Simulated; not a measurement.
# SrGaGeH: band edges against volume, part 3 of 4

Wanted: the band edges of SrGaGeH over a range of volumes. The cell was relaxed beforehand at this level; its volume lies 9.0 % under that of the starting entry.

DFT LDA, scalar-relativistic, plane waves, PAW.

So far, gap on the ground-state mesh (eV): step 2 (tight relaxation) 0.343; step 5 (effective masses, V/V0 1.06) 0.348; step 8 (curvature at the band edges, V/V0 1.03) 0.394.

### 10. Bands over the whole zone, band mesh 12×12×10, V/V0 0.97

Contents of input.yaml:

```yaml
crystal:
  lattice:
    - [4.1281374105, 0.0, 0.0]
    - [-2.0640687052, 3.5750718678, 0.0]
    - [0.0, 0.0, 4.6952478318]
  atoms:
    - { symbol: Sr, position: [0.3333333333, 0.6666666667, -0.005372331] }
    - { symbol: Ga, position: [0.0, 0.0, 0.5518349013] }
    - { symbol: Ge, position: [0.6666666667, 0.3333333333, 0.4330127971] }
    - { symbol: H, position: [0.0, 0.0, 0.9191246326] }
kpoints:
  mp_grid: { grid: [12, 12, 8] }
  band_path:
    path:
      - [[0.0, 0.0, 0.0], [0.5, 0.0, 0.0], [0.33333333, 0.33333333, 0.0], [0.0, 0.0, 0.0], [0.0, 0.0, 0.5], [0.5, 0.0, 0.5], [0.33333333, 0.33333333, 0.5], [0.0, 0.0, 0.5]]
      - [[0.5, 0.0, 0.5], [0.5, 0.0, 0.0]]
      - [[0.33333333, 0.33333333, 0.5], [0.33333333, 0.33333333, 0.0]]
    npoints: 8
hamiltonian:
  xc: lda
scf:
  occupations: { method: gaussian, width: 0.01 }
  n_extra_bands: 10
output:
  eigenvalues: true
  boltztrap: { nscf_kmesh: [12, 12, 10] }
checkpoint:
  read: start.run
  write: ck
  compress: false
  write_wavefunctions: false
  write_every: 100000
```

On the command line:

```sh
> dft run input.yaml --threads 4 --pin off --max-ram 8192MiB --backend cpu --events-out ev --progress --plain --runs-dir out
```

Numbers of over 12 decimals in the logs are rounded to 6 here.

The log of the run:

```text
[...]
Crystal: 4 atoms, lattice volume = 69.294 Å³
Basis set: ecut = 420 eV, 1347 PW (Γ)
Bands: 29, of which v1, the nominal top of the filled ones, is band 19 counted from 1 (18 counted from 0)
Symmetry: 6 space group operations
[...]
k-points: 131 of 1152 (time reversal used)
[...]
--- Band table (eV; the first three rows and the last of 131) ---
  k-point 0: bands = [... 15 lower, 4.8794, 7.8584, 8.7789, 8.7789, 10.3717, 13.1079, 13.1079, 14.0162, ... 6 higher]
  k-point 1: bands = [... 15 lower, 4.5422, 8.1358, 8.8520, 8.8520, 10.4827, 12.5941, 12.5941, 13.9394, ... 6 higher]
  k-point 2: bands = [... 15 lower, 3.8492, 8.7083, 9.0535, 9.0535, 10.6964, 11.9381, 11.9381, 13.2519, ... 6 higher]
  k-point 130: bands = [... 15 lower, 2.1900, 5.2403, 6.3341, 8.1565, 12.2322, 13.8324, 14.2222, 14.7994, ... 6 higher]
[key lines of the parts left out:]
SCF converged after 3 iterations
Free energy (F): -11384.885628 eV
Fermi energy:    9.928403 eV
```

Wall time 12 s (4 threads of Arm Neoverse V2, shared host); peak memory 0.56 GiB.

### 11. Effective masses, V/V0 0.97

input.yaml, the sections that differ from step 10:

```yaml
kpoints:
  mp_grid: { grid: [12, 12, 8] }
output:
  eigenvalues: true
  eigenstates:
    kpoints:
      - [0.0, -0.5, 0.0]
      - [0.005256108, -0.502628054, 0.0]
      - [0.0, -0.495448077, 0.0]
      - [0.0, -0.5, 0.005978175]
      - [0.003716629, -0.498639619, 0.0]
      - [0.003716629, -0.50507701, 0.0]
      - [0.003716629, -0.501858315, 0.004227208]
      - [0.003716629, -0.501858315, -0.004227208]
      [... 204 more points cut here ...]
# crystal, hamiltonian, scf, checkpoint: as in step 10
```

The log of the run:

```text
[...]
Crystal: 4 atoms, lattice volume = 69.294 Å³
Basis set: ecut = 420 eV, 1347 PW (Γ)
Bands: 29, of which v1, the nominal top of the filled ones, is band 19 counted from 1 (18 counted from 0)
Symmetry: 6 space group operations
[...]
k-points: 131 of 1152 (time reversal used)
[...]
--- Band table (eV; the first three rows and the last of 131) ---
  k-point 0: bands = [... 15 lower, 4.8794, 7.8584, 8.7789, 8.7789, 10.3717, 13.1079, 13.1079, 14.0162, ... 6 higher]
  k-point 1: bands = [... 15 lower, 4.5422, 8.1358, 8.8520, 8.8520, 10.4827, 12.5941, 12.5941, 13.9394, ... 6 higher]
  k-point 2: bands = [... 15 lower, 3.8492, 8.7083, 9.0535, 9.0535, 10.6964, 11.9381, 11.9381, 13.2519, ... 6 higher]
  k-point 130: bands = [... 15 lower, 2.1900, 5.2403, 6.3341, 8.1565, 12.2322, 13.8324, 14.2222, 14.7994, ... 6 higher]
[key lines of the parts left out:]
SCF converged after 3 iterations
Free energy (F): -11384.885628 eV
Fermi energy:    9.928403 eV
```

The job ended after 12 s (4 threads; peak memory 0.56 GiB; 48 s of CPU time).

At V/V0 = 0.97 the gap is 0.30 eV, from A to M, against 0.39 eV (A to M) at 1.03.

### 12. Another volume, V/V0 0.94

The next volume of the series.

The cell differs from the one that the last finished run ended in (a 4.128 → 4.068 Å, b 4.128 → 4.068 Å; other edges change by under 0.2 %).

Contents of input.yaml:

```yaml
crystal:
  lattice:
    - [4.0675314961, 0.0, 0.0]
    - [-2.033765748, 3.5225856063, 0.0]
    - [0.0, 0.0, 4.6866344549]
  atoms:
    - { symbol: Sr, position: [0.3333333333, 0.6666666667, -0.0039450138] }
    - { symbol: Ga, position: [0.0, 0.0, 0.553486715] }
    - { symbol: Ge, position: [0.6666666667, 0.3333333333, 0.4339873796] }
    - { symbol: H, position: [0.0, 0.0, 0.9150709192] }
kpoints:
  mp_grid: { grid: [12, 12, 8] }
hamiltonian:
  xc: lda
scf:
  occupations: { method: gaussian, width: 0.02 }
output:
  forces: true
  stress: true
  eigenvalues: true
relax:
  adjacent_minimum: "off"
  f_tol: 0.001
  max_steps: 60
  cell: { stress_tol: 0.02, fix: [volume] }
```

The log of the run:

```text
[...]
Crystal: 4 atoms, lattice volume = 67.151 Å³
Basis set: ecut = 420 eV, 1299 PW (Γ)
Bands: 23, of which v1, the nominal top of the filled ones, is band 19 counted from 1 (18 counted from 0)
Symmetry: 6 space group operations
[...]
k-points: 131 of 1152 (time reversal used)
[...]
cell:  # Å, volume = 67.1512 Å³
    - [4.104380, -2.912907098849232e-11, -1.3514631455547824e-18]
    - [-2.052190, 3.554497, 6.757315727690893e-19]
    - [-1.5571640314455666e-18, 0, 4.602860]
  atoms:
    - { symbol: Sr, position: [0.333333, 0.666667, -0.00699265] }
    - { symbol: Ga, position: [-1.5908102601109307e-19, 0, 0.549756] }
    - { symbol: Ge, position: [0.666667, 0.333333, 0.432279] }
    - { symbol: H, position: [3.6188961666911884e-19, 0, 0.923558] }
[key lines of the parts left out:]
SCF converged after 6 iterations
Free energy (F): -11384.850105 eV
Fermi energy:    10.340293 eV
P = ⅓ Tr σ = 3.6621 GPa (36.621 kbar)
```

Elapsed: 34 s, on 4 threads; peak memory 0.56 GiB.

Relaxation path:

```csv
step,energy less that of the first step (eV),largest force component (eV/Å),pressure (GPa),volume (Å³)
1,0.0000,0.1513,4.53,67.15
2,-0.0101,0.0686,3.71,67.15
3,-0.0106,0.0128,3.67,67.15
4,-0.0106,0.0082,3.66,67.15
5,-0.0106,0.0090,3.66,67.15
6,-0.0106,0.0000,3.66,67.15
7*,-0.0106,0.0003,3.66,67.15
```

Relaxation steps marked * repeat the geometry before them on a plane-wave basis chosen anew for their cell, so energy and pressure can jump there. Relaxation step 5 was tried and not accepted.

The run keeps the 6 symmetry operations that it works with, so distortions that break them were not tested.

```csv
"conventional cell, symmetrised",before,after,change
a (Å),4.068,4.104,+0.9 %
b (Å),4.068,4.104,+0.9 %
c (Å),4.687,4.603,-1.8 %
volume (Å³/atom),16.79,16.79,+0.0 %
```

The atoms that moved most (Å, as changes of fractional coordinates times the final cell):

```csv
atom,dx,dy,dz,length
H4,0.000,0.000,0.039,0.039
Ga2,0.000,0.000,-0.017,0.017
Sr1,0.000,0.000,-0.014,0.014
Ge3,0.000,0.000,-0.008,0.008
```

Final coordinates:

```xyz
4
Lattice="4.1044 0.0000 0.0000 -2.0522 3.5545 0.0000 0.0000 0.0000 4.6029" Properties=species:S:1:pos:R:3 pbc="T T T"
Sr    0.0000    2.3697   -0.0322
Ga    0.0000    0.0000    2.5304
Ge    2.0522    1.1848    1.9897
H     0.0000    0.0000    4.2510
```

The relaxation ends with a largest force component of 3.2e-4 eV/Å.

### 13. Band mesh and path, band mesh 12×12×10, V/V0 0.94

Contents of input.yaml:

```yaml
crystal:
  lattice:
    - [4.1043800202, 0.0, 0.0]
    - [-2.0521900101, 3.5544973643, 0.0]
    - [0.0, 0.0, 4.6028603675]
  atoms:
    - { symbol: Sr, position: [0.3333333333, 0.6666666667, -0.0069926536] }
    - { symbol: Ga, position: [0.0, 0.0, 0.5497559383] }
    - { symbol: Ge, position: [0.6666666667, 0.3333333333, 0.4322787415] }
    - { symbol: H, position: [0.0, 0.0, 0.9235579737] }
kpoints:
  mp_grid: { grid: [12, 12, 8] }
  band_path:
    path:
      - [[0.0, 0.0, 0.0], [0.5, 0.0, 0.0], [0.33333333, 0.33333333, 0.0], [0.0, 0.0, 0.0], [0.0, 0.0, 0.5], [0.5, 0.0, 0.5], [0.33333333, 0.33333333, 0.5], [0.0, 0.0, 0.5]]
      - [[0.5, 0.0, 0.5], [0.5, 0.0, 0.0]]
      - [[0.33333333, 0.33333333, 0.5], [0.33333333, 0.33333333, 0.0]]
    npoints: 8
hamiltonian:
  xc: lda
scf:
  occupations: { method: gaussian, width: 0.01 }
  n_extra_bands: 10
output:
  eigenvalues: true
  boltztrap: { nscf_kmesh: [12, 12, 10] }
checkpoint:
  read: start.run
  write: ck
  compress: false
  write_wavefunctions: false
  write_every: 100000
```

The log of the run:

```text
[...]
Crystal: 4 atoms, lattice volume = 67.151 Å³
Basis set: ecut = 420 eV, 1299 PW (Γ)
Bands: 29, of which v1, the nominal top of the filled ones, is band 19 counted from 1 (18 counted from 0)
Symmetry: 6 space group operations
[...]
k-points: 131 of 1152 (time reversal used)
[...]
--- Band table (eV; the first three rows and the last of 131) ---
  k-point 0: bands = [... 15 lower, 5.3230, 8.2968, 9.0734, 9.0734, 10.7633, 13.5196, 13.5196, 14.5095, ... 6 higher]
  k-point 1: bands = [... 15 lower, 4.9644, 8.5748, 9.1515, 9.1515, 10.8953, 12.9775, 12.9775, 14.4400, ... 6 higher]
  k-point 2: bands = [... 15 lower, 4.2277, 9.1424, 9.3673, 9.3673, 11.1612, 12.2928, 12.2928, 13.6937, ... 6 higher]
  k-point 130: bands = [... 15 lower, 2.5129, 5.5409, 6.6834, 8.5170, 12.7558, 14.3322, 14.7095, 15.3080, ... 6 higher]
[key lines of the parts left out:]
SCF converged after 3 iterations
Free energy (F): -11384.850105 eV
Fermi energy:    10.340932 eV
```

It took 12 s on 4 threads; peak memory 0.56 GiB; 45 s of CPU time.

### 14. Effective masses, V/V0 0.94

input.yaml, the sections that differ from step 13:

```yaml
kpoints:
  mp_grid: { grid: [12, 12, 8] }
output:
  eigenvalues: true
  eigenstates:
    kpoints:
      - [0.0, -0.5, 0.0]
      - [0.005225859, -0.502612929, 0.0]
      - [0.0, -0.495474273, 0.0]
      - [0.0, -0.5, 0.005860544]
      - [0.00369524, -0.498647448, 0.0]
      - [0.00369524, -0.505047792, 0.0]
      - [0.00369524, -0.50184762, 0.00414403]
      - [0.00369524, -0.50184762, -0.00414403]
      [... 204 more points cut here ...]
# crystal, hamiltonian, scf, checkpoint: as in step 13
```

The log of the run:

```text
[...]
Crystal: 4 atoms, lattice volume = 67.151 Å³
Basis set: ecut = 420 eV, 1299 PW (Γ)
Bands: 29, of which v1, the nominal top of the filled ones, is band 19 counted from 1 (18 counted from 0)
Symmetry: 6 space group operations
[...]
k-points: 131 of 1152 (time reversal used)
[...]
--- Band table (eV; the first three rows and the last of 131) ---
  k-point 0: bands = [... 15 lower, 5.3230, 8.2968, 9.0734, 9.0734, 10.7633, 13.5196, 13.5196, 14.5095, ... 6 higher]
  k-point 1: bands = [... 15 lower, 4.9644, 8.5748, 9.1515, 9.1515, 10.8953, 12.9775, 12.9775, 14.4400, ... 6 higher]
  k-point 2: bands = [... 15 lower, 4.2277, 9.1424, 9.3673, 9.3673, 11.1612, 12.2928, 12.2928, 13.6937, ... 6 higher]
  k-point 130: bands = [... 15 lower, 2.5129, 5.5409, 6.6834, 8.5170, 12.7558, 14.3322, 14.7095, 15.3080, ... 6 higher]
[key lines of the parts left out:]
SCF converged after 3 iterations
Free energy (F): -11384.850105 eV
Fermi energy:    10.340932 eV
```

Elapsed: 12 s, on 4 threads; peak memory 0.56 GiB; 47 s of CPU time.

At V/V0 = 0.94 the gap is 0.25 eV, from A to M, against 0.30 eV (A to M) at 0.97.

### 15. Another volume, V/V0 0.9

The next volume of the series.

The cell differs from the one that the last finished run ended in (a 4.104 → 4.009 Å, b 4.104 → 4.009 Å, c 4.603 → 4.619 Å).

Contents of input.yaml:

```yaml
crystal:
  lattice:
    - [4.0089977247, 0.0, 0.0]
    - [-2.0044988623, 3.4718938733, 0.0]
    - [0.0, 0.0, 4.6191914886]
  atoms:
    - { symbol: Sr, position: [0.3333333333, 0.6666666667, -0.0039450138] }
    - { symbol: Ga, position: [0.0, 0.0, 0.553486715] }
    - { symbol: Ge, position: [0.6666666667, 0.3333333333, 0.4339873796] }
    - { symbol: H, position: [0.0, 0.0, 0.9150709192] }
kpoints:
  mp_grid: { grid: [12, 12, 8] }
hamiltonian:
  xc: lda
scf:
  occupations: { method: gaussian, width: 0.02 }
output:
  forces: true
  stress: true
  eigenvalues: true
relax:
  adjacent_minimum: "off"
  f_tol: 0.001
  max_steps: 60
  cell: { stress_tol: 0.02, fix: [volume] }
```

The log of the run:

```text
[...]
Crystal: 4 atoms, lattice volume = 64.294 Å³
Basis set: ecut = 420 eV, 1287 PW (Γ)
Bands: 23, of which v1, the nominal top of the filled ones, is band 19 counted from 1 (18 counted from 0)
Symmetry: 6 space group operations
[...]
k-points: 131 of 1152 (time reversal used)
[...]
- [4.073935, -2.933503985613677e-11, -4.7300952922936854e-18]
    - [-2.036967, 3.528131, 3.1685630343046047e-19]
    - [-5.450044478674992e-18, -2.7250222392786316e-18, 4.473109]
  atoms:
    - { symbol: Sr, position: [0.333333, 0.666667, -0.00941414] }
    - { symbol: Ga, position: [-8.058149015535958e-19, -3.6101996371177046e-19, 0.546154] }
    - { symbol: Ge, position: [0.666667, 0.333333, 0.431723] }
    - { symbol: H, position: [1.6556894659365579e-18, 7.417794703944438e-19, 0.930137] }
[key lines of the parts left out:]
SCF converged after 7 iterations
Free energy (F): -11384.758178 eV
Fermi energy:    10.943022 eV
P = ⅓ Tr σ = 6.7491 GPa (67.491 kbar)
```

The job ended after 40 s (4 threads; peak memory 0.56 GiB).

The relaxation ends with a largest force component of 5.9e-4 eV/Å.

### 16. Bands over the whole zone, band mesh 12×12×10, V/V0 0.9

Contents of input.yaml:

```yaml
crystal:
  lattice:
    - [4.0739346609, 0.0, 0.0]
    - [-2.0369673304, 3.5281309097, 0.0]
    - [0.0, 0.0, 4.4731088557]
  atoms:
    - { symbol: Sr, position: [0.3333333333, 0.6666666667, -0.0094141441] }
    - { symbol: Ga, position: [0.0, 0.0, 0.5461543729] }
    - { symbol: Ge, position: [0.6666666667, 0.3333333333, 0.4317232562] }
    - { symbol: H, position: [0.0, 0.0, 0.9301365149] }
kpoints:
  mp_grid: { grid: [12, 12, 8] }
  band_path:
    path:
      - [[0.0, 0.0, 0.0], [0.5, 0.0, 0.0], [0.33333333, 0.33333333, 0.0], [0.0, 0.0, 0.0], [0.0, 0.0, 0.5], [0.5, 0.0, 0.5], [0.33333333, 0.33333333, 0.5], [0.0, 0.0, 0.5]]
      - [[0.5, 0.0, 0.5], [0.5, 0.0, 0.0]]
      - [[0.33333333, 0.33333333, 0.5], [0.33333333, 0.33333333, 0.0]]
    npoints: 8
hamiltonian:
  xc: lda
scf:
  occupations: { method: gaussian, width: 0.01 }
  n_extra_bands: 10
output:
  eigenvalues: true
  boltztrap: { nscf_kmesh: [12, 12, 10] }
checkpoint:
  read: start.run
  write: ck
  compress: false
  write_wavefunctions: false
  write_every: 100000
```

The log of the run:

```text
[...]
Crystal: 4 atoms, lattice volume = 64.294 Å³
Basis set: ecut = 420 eV, 1263 PW (Γ)
Bands: 29, of which v1, the nominal top of the filled ones, is band 19 counted from 1 (18 counted from 0)
Symmetry: 6 space group operations
[...]
k-points: 131 of 1152 (time reversal used)
[...]
--- Band table (eV; the first three rows and the last of 131) ---
  k-point 0: bands = [... 15 lower, 5.9721, 8.9422, 9.4855, 9.4855, 11.2997, 14.1077, 14.1077, 15.2168, ... 6 higher]
  k-point 1: bands = [... 15 lower, 5.5833, 9.2136, 9.5711, 9.5711, 11.4684, 13.5220, 13.5220, 15.1629, ... 6 higher]
  k-point 2: bands = [... 15 lower, 4.7824, 9.7621, 9.8084, 9.8084, 11.8225, 12.7933, 12.7933, 14.3280, ... 6 higher]
  k-point 130: bands = [... 15 lower, 2.9804, 5.9695, 7.1989, 9.0365, 13.5108, 15.0301, 15.3767, 16.0549, ... 6 higher]
[key lines of the parts left out:]
SCF converged after 3 iterations
Free energy (F): -11384.758178 eV
Fermi energy:    10.943761 eV
```

Wall time 12 s (4 threads); peak memory 0.55 GiB; 46 s of CPU time.

### 17. Effective masses, V/V0 0.9

input.yaml, the sections that differ from step 16:

```yaml
kpoints:
  mp_grid: { grid: [12, 12, 8] }
output:
  eigenvalues: true
  eigenstates:
    kpoints:
      - [0.0, -0.5, 0.0]
      - [0.005187095, -0.502593547, 0.0]
      - [0.0, -0.495507844, 0.0]
      - [0.0, -0.5, 0.005695339]
      - [0.00366783, -0.498657481, 0.0]
      - [0.00366783, -0.505010349, 0.0]
      - [0.00366783, -0.501833915, 0.004027213]
      - [0.00366783, -0.501833915, -0.004027213]
      [... 204 more points cut here ...]
# crystal, hamiltonian, scf, checkpoint: as in step 16
```

The log of the run:

```text
[...]
Crystal: 4 atoms, lattice volume = 64.294 Å³
Basis set: ecut = 420 eV, 1263 PW (Γ)
Bands: 29, of which v1, the nominal top of the filled ones, is band 19 counted from 1 (18 counted from 0)
Symmetry: 6 space group operations
[...]
k-points: 131 of 1152 (time reversal used)
[...]
--- Band table (eV; the first three rows and the last of 131) ---
  k-point 0: bands = [... 15 lower, 5.9721, 8.9422, 9.4855, 9.4855, 11.2997, 14.1077, 14.1077, 15.2168, ... 6 higher]
  k-point 1: bands = [... 15 lower, 5.5833, 9.2136, 9.5711, 9.5711, 11.4684, 13.5220, 13.5220, 15.1629, ... 6 higher]
  k-point 2: bands = [... 15 lower, 4.7824, 9.7621, 9.8084, 9.8084, 11.8225, 12.7933, 12.7933, 14.3280, ... 6 higher]
  k-point 130: bands = [... 15 lower, 2.9804, 5.9695, 7.1989, 9.0365, 13.5108, 15.0301, 15.3767, 16.0549, ... 6 higher]
[key lines of the parts left out:]
SCF converged after 3 iterations
Free energy (F): -11384.758178 eV
Fermi energy:    10.943761 eV
```

The job ended after 12 s (4 threads; peak memory 0.55 GiB; 48 s of CPU time).

At V/V0 = 0.9 the gap is 0.21 eV, from A to k = (0, 0.43, -0.16), against 0.25 eV (A to M) at 0.94.

(Continued in part 4 of 4.)

[Launcher and loader lines and one remark on files are left out of these logs.]

[Logs are printed without paths, hosts, clocks, repeated set-up lines and the standing remarks that a program may print on its own settings, such as how far it seeks lower states.]

[Hosts, paths, dates, database ids (printed as entryN), source tags and the programs' standing remarks are cut or masked in the printed files.]
